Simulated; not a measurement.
## CuCl (R3m): Hubbard U and Hund's J by constrained RPA

Wanted: the parameters of a Hubbard-Kanamori model for CuCl (R3m).

Method: non-magnetic LDA, then constrained RPA, plane waves, PAW.

### Step 1. The structure

The structure is trigonal, space group R3m (No. 160). Conventional cell: a = 3.834 Å, b = 3.834 Å, c = 9.206 Å, α = 90.00°, β = 90.00°, γ = 120.00°. Nearest to Cu lie 4 Cl at 2.32 to 2.38 Å. Nearest to Cl lie 4 Cu at 2.32 to 2.38 Å. Farther neighbours and most contacts between anions are not listed.

The cell and positions are those that the Materials Project relaxed with its own functionals (PBE, PBE+U or r2SCAN), kept fixed. This is not the form that CuCl usually takes at ambient conditions. The program's search for lower electronic states was switched off, so nothing shows that the state found is the lowest. The default PAW set here is soft_2. Its files were made with PBE.

### Step 2. LDA bands and orbital weights

This step: DFT, LDA, plane waves, PAW.

input.yaml reads:

```yaml
crystal:
  lattice:
    - [-2.67431537, -2.67431537, -0.11312319]
    - [-2.59987936, 0.11139289, -2.74680563]
    - [0.11139289, -2.59987936, -2.74680563]
  atoms:
    - { symbol: Cu, position: [0.987294, 0.987294, 0.987294] }
    - { symbol: Cl, position: [0.245706, 0.245706, 0.245706] }
kpoints:
  mp_grid: { grid: [8, 8, 8] }
  band_path:
    path:
      - [[0.0, 0.0, 0.0], [0.5, 0.5, 0.5], [0.74659029, 0.25340971, 0.5]]
      - [[0.5, -0.25340971, 0.25340971], [0.5, 0.0, 0.0], [0.0, 0.0, 0.0], [0.37670485, -0.37670485, 0.0]]
      - [[0.62329515, 0.0, 0.37670485], [0.5, 0.0, 0.5], [0.0, 0.0, 0.0]]
    npoints: 10
hamiltonian:
  xc: lda
scf:
  occupations: { method: gaussian, width: 0.08 }
  n_extra_bands: 19
  max_iter: 150
  lower_state_search: "off"
output:
  eigenvalues: true
  fatbands: true
  write_density: true
  write_potential: true
  elf: true
  volumetric_format: npy
```

The run is started by

```
$ dft run input.yaml --threads 4 --pin off --max-ram 9216MiB --backend cpu --events-out ev --progress --plain --runs-dir out
```

Numbers of over 12 decimals in the logs are rounded to 6 here.

What it wrote:

```text
scf.n_extra_bands = 19 over 13 filled bands (N_el = 26.0): the run solves 32 bands
Engine: dft, x86_64-unknown-linux-gnu
Pseudopotentials: kind: paw
Pseudopotential: Cu, paw, valence charge 19, recommended cutoff 420 eV (normal), Cu.paw
Pseudopotential: Cl, paw, valence charge 7, recommended cutoff 420 eV (normal), Cl.paw
Functional definition: SPW92
  exchange = slater_x
  correlation = pw_c
Crystal: 2 atoms, lattice volume = 39.070 Å³
Basis set: ecut = 420 eV, 749 PW (Γ)
Bands: 32, of which v1, the nominal top of the filled ones, is band 13 counted from 1 (12 counted from 0)
Symmetry: 6 space group operations
Space group: R3m (ITA 160), of the structure as read, at distance tolerance 3.4e-5 Å
k-points: 65 of 512 (time reversal used)
Non-local potential: Cu, projectors of the file, l = 0: 3, l = 1: 2, l = 2: 3, l = 3: 1
Non-local potential: Cl, projectors of the file, l = 0: 2, l = 1: 2, l = 2: 2
PAW form: soft (Blöchl's): semilocal exchange-correlation on the pseudo side does not see the compensation charge
PAW frozen core: Cu, regenerated for the run's functional, and the local potential with it (the file was generated under x = pbe(κ = 0.804, μ = 0.219515), c = pbe(β = 0.066725))
PAW frozen core: Cl, regenerated for the run's functional, and the local potential with it (the file was generated under x = pbe(κ = 0.804, μ = 0.219515), c = pbe(β = 0.066725))
PAW one-centre angular grid: Cu, 590 points (default); XC on 64 Gauss nodes
PAW one-centre angular grid: Cl, 110 points (default); XC on 64 Gauss nodes
Initial density: superposition of atomic densities (neutral atoms: chi_scale 0, normalization atom), corrected by the library's trained network
Initial wavefunctions: pseudopotential atomic-orbital guess
Functional: x = slater, c = lda
SCF iter   1: F=—  HF=-7600.504734 eV  |F-HF|=—  |Δ(HF+E_count)|=         —  Δρ=1.60e-2  dr2=5.54e-2  ethr=1.77e-3  ⟨swp⟩=5.1  Hψ=9748  notcnv=0  defer=535
preconditioner: auto → none  [insulator: Δε(μ)=0.238 eV  Ē_g=21.630 eV  σ=0.080 eV  W_gap=0.96  n_scr=14 (ndim 8)  ℏωp=25.2 eV  f_vac=0.139  D(μ)=0.01/eV (n_scr^D=0)  ε∞_Penn≈2.4]
SCF iter   2: F=—  HF=-7600.505247 eV  |F-HF|=—  |Δ(HF+E_count)|=   5.14e-4  Δρ=1.47e-2  dr2=5.44e-2  ethr=2.13e-4  ⟨swp⟩=3.0  Hψ=3785  notcnv=0  defer=895
SCF iter   3: F=—  HF=-7600.489930 eV  |F-HF|=—  |Δ(HF+E_count)|=   1.53e-2  Δρ=4.44e-3  dr2=3.55e-3  ethr=2.09e-4  ⟨swp⟩=2.1  Hψ=1888  notcnv=0  defer=895
SCF iter   4: F=—  HF=-7600.489280 eV  |F-HF|=—  |Δ(HF+E_count)|=   6.49e-4  Δρ=1.25e-3  dr2=2.48e-4  ethr=1.37e-5  ⟨swp⟩=1.0  Hψ=2600  notcnv=0  defer=867
SCF iter   5: F=—  HF=-7600.489233 eV  |F-HF|=—  |Δ(HF+E_count)|=   4.70e-5  Δρ=1.19e-4  dr2=3.05e-6  ethr=9.53e-7  ⟨swp⟩=1.0  Hψ=1185  notcnv=0  defer=867
SCF iter   6: F=—  HF=-7600.489225 eV  |F-HF|=—  |Δ(HF+E_count)|=   8.75e-6  Δρ=9.65e-6  dr2=2.54e-8  ethr=3.85e-10  ⟨swp⟩=7.3  Hψ=11181  notcnv=0
SCF iter   7: F=-7600.489225 eV  HF=-7600.489225 eV  |F-HF|=2.50e-10  |Δ(HF+E_count)|=   7.36e-9  Δρ=2.64e-6  dr2=1.26e-9  ethr=9.78e-11  ⟨swp⟩=1.0  Hψ=4176  notcnv=0
SCF 1 converged in 7 iterations: F = -7600.489225 eV  dr2 = 1.26e-9
  greatest PAW one-centre occupation: 1.000 electrons in one spin orbital (limit 2), on the Cu atom at site 0 (counted from 0), in its partial waves of l = 1
NSCF: frozen V_eff on 73 k-points
SCF converged after 7 iterations
Free energy (F): -7600.489225 eV
Harris-Foulkes:  -7600.489225 eV  (|F-HF|=2.50e-10)
Internal energy: -7600.489224 eV  (E = F + TS)
E sigma→0 (E₀):  -7600.489224 eV
Entropy (-TS):   -0.000000 eV (-0.000 meV/atom)
Fermi energy:    7.361047 eV
--- Per-component energies (eV) ---
  E_band       = -522.202596
  E_kinetic    = 461.843825
  E_local      = -5846.803494  (includes V_loc(G=0)·N_el)
  E_nonlocal   = 441.152381
  E_hartree    = 2565.803283
  E_xc         = -192.088360
  E_vxc        = -233.208912  (∫ρ·V_xc dr)
  E_paw        = -2232.901517  (= ΣΔE_a)
  E_vpaw       = -476.792037  (= ΣTr[D̂ρ^β])
  E_aug_tail   = 0.000301  (compensation charges beyond the density's cutoff)
  E_ewald      = -2798.135796
  E_core_change = 0.640152  (= ΣΔE_core)
  E_smearing   = -0.000000  (= −TS)
  E_closure    = -0.000000  (closes the sum)
  Σ components = -7600.489225   (vs F -7600.489225, Δ=0.00e0)
--- Band table (eV; the first three rows and the last of 65) ---
  k-point 0: bands = [... 9 lower, 5.5311, 7.0267, 7.1547, 7.1547, 7.5569, 13.6241, 13.6241, 13.9424, ... 15 higher]
  k-point 1: bands = [... 9 lower, 5.5236, 6.7028, 6.9894, 7.0568, 8.2624, 13.3280, 13.8613, 14.0860, ... 15 higher]
  k-point 2: bands = [... 9 lower, 5.5310, 6.1952, 6.8194, 6.8316, 9.2623, 13.0459, 14.2751, 14.2976, ... 15 higher]
  k-point 64: bands = [... 9 lower, 5.6192, 5.7326, 6.6118, 6.6118, 9.7608, 13.9074, 13.9824, 13.9824, ... 15 higher]
```

Elapsed: 3.5 s, on 4 threads of Intel Xeon Platinum 8488C (Sapphire Rapids), shared host; peak memory 0.45 GiB; 13 s of CPU time.

The column dr2 measures how far the density is from self-consistency, as an energy; F and HF (Harris–Foulkes) agree once it is small.

This step gave:

| Quantity | Value |
| --- | --- |
| filled bands | 13 |
| gap | 0.4022 eV |
| valence top at | Γ |
| conduction bottom at | Γ |
| least direct gap | 0.4022 eV |

The gap is direct, at Γ.

Electronic bands along the path, in eV, zero at the Fermi level:

```
     point  band 10  band 11  band 12  band 13  band 14  band 15  band 16  band 17
         Γ    -1.83    -0.33    -0.21    -0.21     0.20     6.26     6.26     6.58
   halfway    -1.83    -1.12    -0.46    -0.46     1.84     5.72     6.74     6.74
         T    -1.74    -1.63    -0.75    -0.75     2.40     6.55     6.62     6.62
   halfway    -1.78    -1.61    -1.20    -0.93     3.70     5.19     6.67     7.81
        H2    -1.93    -1.65    -1.44    -1.09     4.69     5.00     7.01     7.48
jump to H0    -1.93    -1.65    -1.44    -1.09     4.69     5.00     7.01     7.48
   halfway    -1.81    -1.65    -1.27    -0.96     3.91     5.33     6.71     7.97
         L    -1.76    -1.70    -0.92    -0.81     2.60     6.47     6.79     6.96
   halfway    -1.83    -1.17    -0.54    -0.53     1.90     5.68     6.91     6.94
         Γ    -1.83    -0.33    -0.21    -0.21     0.20     6.26     6.26     6.58
   halfway    -1.79    -1.28    -1.05    -0.53     2.74     5.65     6.42     7.24
        S0    -1.76    -1.69    -1.35    -1.19     3.96     4.75     7.73     8.91
jump to S2    -1.76    -1.69    -1.35    -1.19     3.96     4.75     7.73     8.91
   halfway    -1.78    -1.67    -1.37    -1.34     3.38     4.32     8.17     9.94
         F    -1.71    -1.64    -1.43    -1.41     3.04     4.16     8.40    10.67
   halfway    -1.73    -0.98    -0.87    -0.86     2.52     4.64     7.84     7.86
         Γ    -1.83    -0.33    -0.21    -0.21     0.20     6.26     6.26     6.58
```

Of the projections kept (Cu 3d, Cl 3p), the largest for each band there; the rest of the weight can lie on other orbitals:

```
point     band 10     band 11     band 12     band 13     band 14     band 15     band 16     band 17
    Γ  Cu 3d 1.00  Cu 3d 0.68  Cu 3d 0.70  Cu 3d 0.70  Cu 3d 0.02           -           -           -
    T  Cu 3d 0.99  Cu 3d 0.96  Cu 3d 0.77  Cu 3d 0.77  Cl 3p 0.09  Cl 3p 0.04  Cu 3d 0.01  Cu 3d 0.01
   H2  Cu 3d 0.99  Cu 3d 0.98  Cu 3d 0.96  Cu 3d 0.87  Cl 3p 0.04  Cl 3p 0.19  Cu 3d 0.01  Cu 3d 0.01
   H0  Cu 3d 0.99  Cu 3d 0.98  Cu 3d 0.96  Cu 3d 0.87  Cl 3p 0.04  Cl 3p 0.19  Cu 3d 0.01  Cu 3d 0.01
    L  Cu 3d 0.98  Cu 3d 0.98  Cu 3d 0.78  Cu 3d 0.77  Cl 3p 0.11  Cl 3p 0.05  Cu 3d 0.01  Cu 3d 0.01
    Γ  Cu 3d 1.00  Cu 3d 0.68  Cu 3d 0.70  Cu 3d 0.70  Cu 3d 0.02           -           -           -
```

Valence density in the ac plane of the conventional cell at fractional y = 0.000, with atoms of Cu and Cl within 0.2 Å of it. It is the smooth field of the valence electrons, not physical close to the nuclei.

Ten steps, logarithmic in the rise over the least value, from '_' (0 e/Å³) to '@' (56 e/Å³), each cell a mean:
```
##**--..______________..==**
::::..__________________..::
....______________________..
::....________________....::
::::::..______________..::::
__::::..____________..::::..
::::::..____________..::::::
::::....______________..::::
..________________________..
____________________________
____________________________
____________________________
____________________________
____________......__________
____________......__________
______________..____________
____________________________
____________________________
____________________________
____________________________
____________________________
--::..__________________..::
##**--..______________::==##
@@%%==..______________::**@@
```
Columns run along a (3.8 Å), rows up along c (9.2 Å), edges of the conventional cell, whose origin can differ from the input's. Atoms in or near the plane, at fractional coordinates: Cu at (0.00, 0.01), Cl at (0.00, 0.75).

ELF in the ac plane of the conventional cell at fractional y = 0.000, with atoms of Cu and Cl within 0.2 Å of it. It is the smooth field of the valence electrons, not physical close to the nuclei.

Values, 24 rows by 14 columns, each cell a mean:
```
0.51 0.36 0.22 0.15 0.13 0.14 0.18 0.20 0.17 0.13 0.13 0.17 0.26 0.44
0.19 0.17 0.15 0.13 0.10 0.07 0.06 0.06 0.06 0.08 0.12 0.14 0.16 0.18
0.32 0.32 0.28 0.21 0.12 0.05 0.03 0.02 0.03 0.07 0.16 0.24 0.30 0.33
0.81 0.78 0.72 0.56 0.31 0.12 0.05 0.03 0.07 0.19 0.42 0.64 0.75 0.80
0.73 0.80 0.83 0.76 0.51 0.22 0.09 0.07 0.12 0.32 0.64 0.81 0.83 0.77
0.39 0.64 0.83 0.81 0.57 0.25 0.12 0.11 0.15 0.36 0.71 0.84 0.77 0.52
0.57 0.74 0.84 0.78 0.47 0.20 0.13 0.13 0.14 0.28 0.63 0.83 0.82 0.67
0.81 0.82 0.79 0.62 0.30 0.15 0.14 0.15 0.14 0.18 0.43 0.72 0.81 0.82
0.70 0.66 0.54 0.33 0.16 0.13 0.15 0.15 0.14 0.13 0.22 0.42 0.60 0.69
0.30 0.25 0.17 0.10 0.08 0.10 0.12 0.12 0.11 0.09 0.08 0.13 0.20 0.28
0.05 0.04 0.03 0.04 0.07 0.11 0.14 0.14 0.13 0.09 0.05 0.03 0.03 0.04
0.01 0.01 0.02 0.07 0.15 0.25 0.32 0.35 0.30 0.22 0.11 0.04 0.02 0.01
0.01 0.02 0.05 0.15 0.30 0.43 0.52 0.55 0.50 0.38 0.23 0.10 0.03 0.01
0.01 0.03 0.07 0.18 0.33 0.46 0.53 0.55 0.51 0.41 0.27 0.13 0.05 0.02
0.02 0.03 0.08 0.17 0.27 0.33 0.37 0.37 0.36 0.31 0.23 0.13 0.05 0.02
0.02 0.03 0.07 0.12 0.17 0.20 0.20 0.20 0.20 0.19 0.16 0.10 0.05 0.02
0.02 0.03 0.05 0.09 0.12 0.13 0.13 0.13 0.13 0.13 0.11 0.07 0.04 0.02
0.02 0.02 0.03 0.06 0.08 0.10 0.10 0.10 0.10 0.09 0.07 0.04 0.03 0.02
0.03 0.03 0.03 0.05 0.07 0.10 0.12 0.12 0.11 0.09 0.06 0.04 0.03 0.03
0.10 0.09 0.08 0.09 0.16 0.26 0.33 0.35 0.30 0.22 0.13 0.08 0.08 0.10
0.17 0.15 0.13 0.15 0.28 0.45 0.56 0.58 0.52 0.39 0.21 0.13 0.13 0.16
0.24 0.20 0.15 0.15 0.29 0.52 0.65 0.68 0.61 0.43 0.21 0.14 0.17 0.22
0.54 0.38 0.21 0.14 0.22 0.43 0.60 0.63 0.55 0.34 0.16 0.16 0.27 0.46
0.84 0.57 0.27 0.16 0.16 0.28 0.41 0.46 0.36 0.22 0.14 0.19 0.37 0.72
```
Columns run along a (3.8 Å), rows up along c (9.2 Å), edges of the conventional cell, whose origin can differ from the input's. Atoms in or near the plane, at fractional coordinates: Cu at (0.00, 0.01), Cl at (0.00, 0.75).

(Part 1 of 2 ends here.)

[Paths, hosts, dates, memory and timing lines, banners, echoed tables and standing remarks are left out of the program output.]

[Logs are printed without paths, hosts, clocks, repeated set-up lines and the standing remarks that a program may print on its own settings, such as how far it seeks lower states.]

[Runs of the session that timed out or met a known fault of the program may be left out.]

[Hosts, paths, dates, database ids (printed as entryN), source tags and the programs' standing remarks are cut or masked in the printed files.]
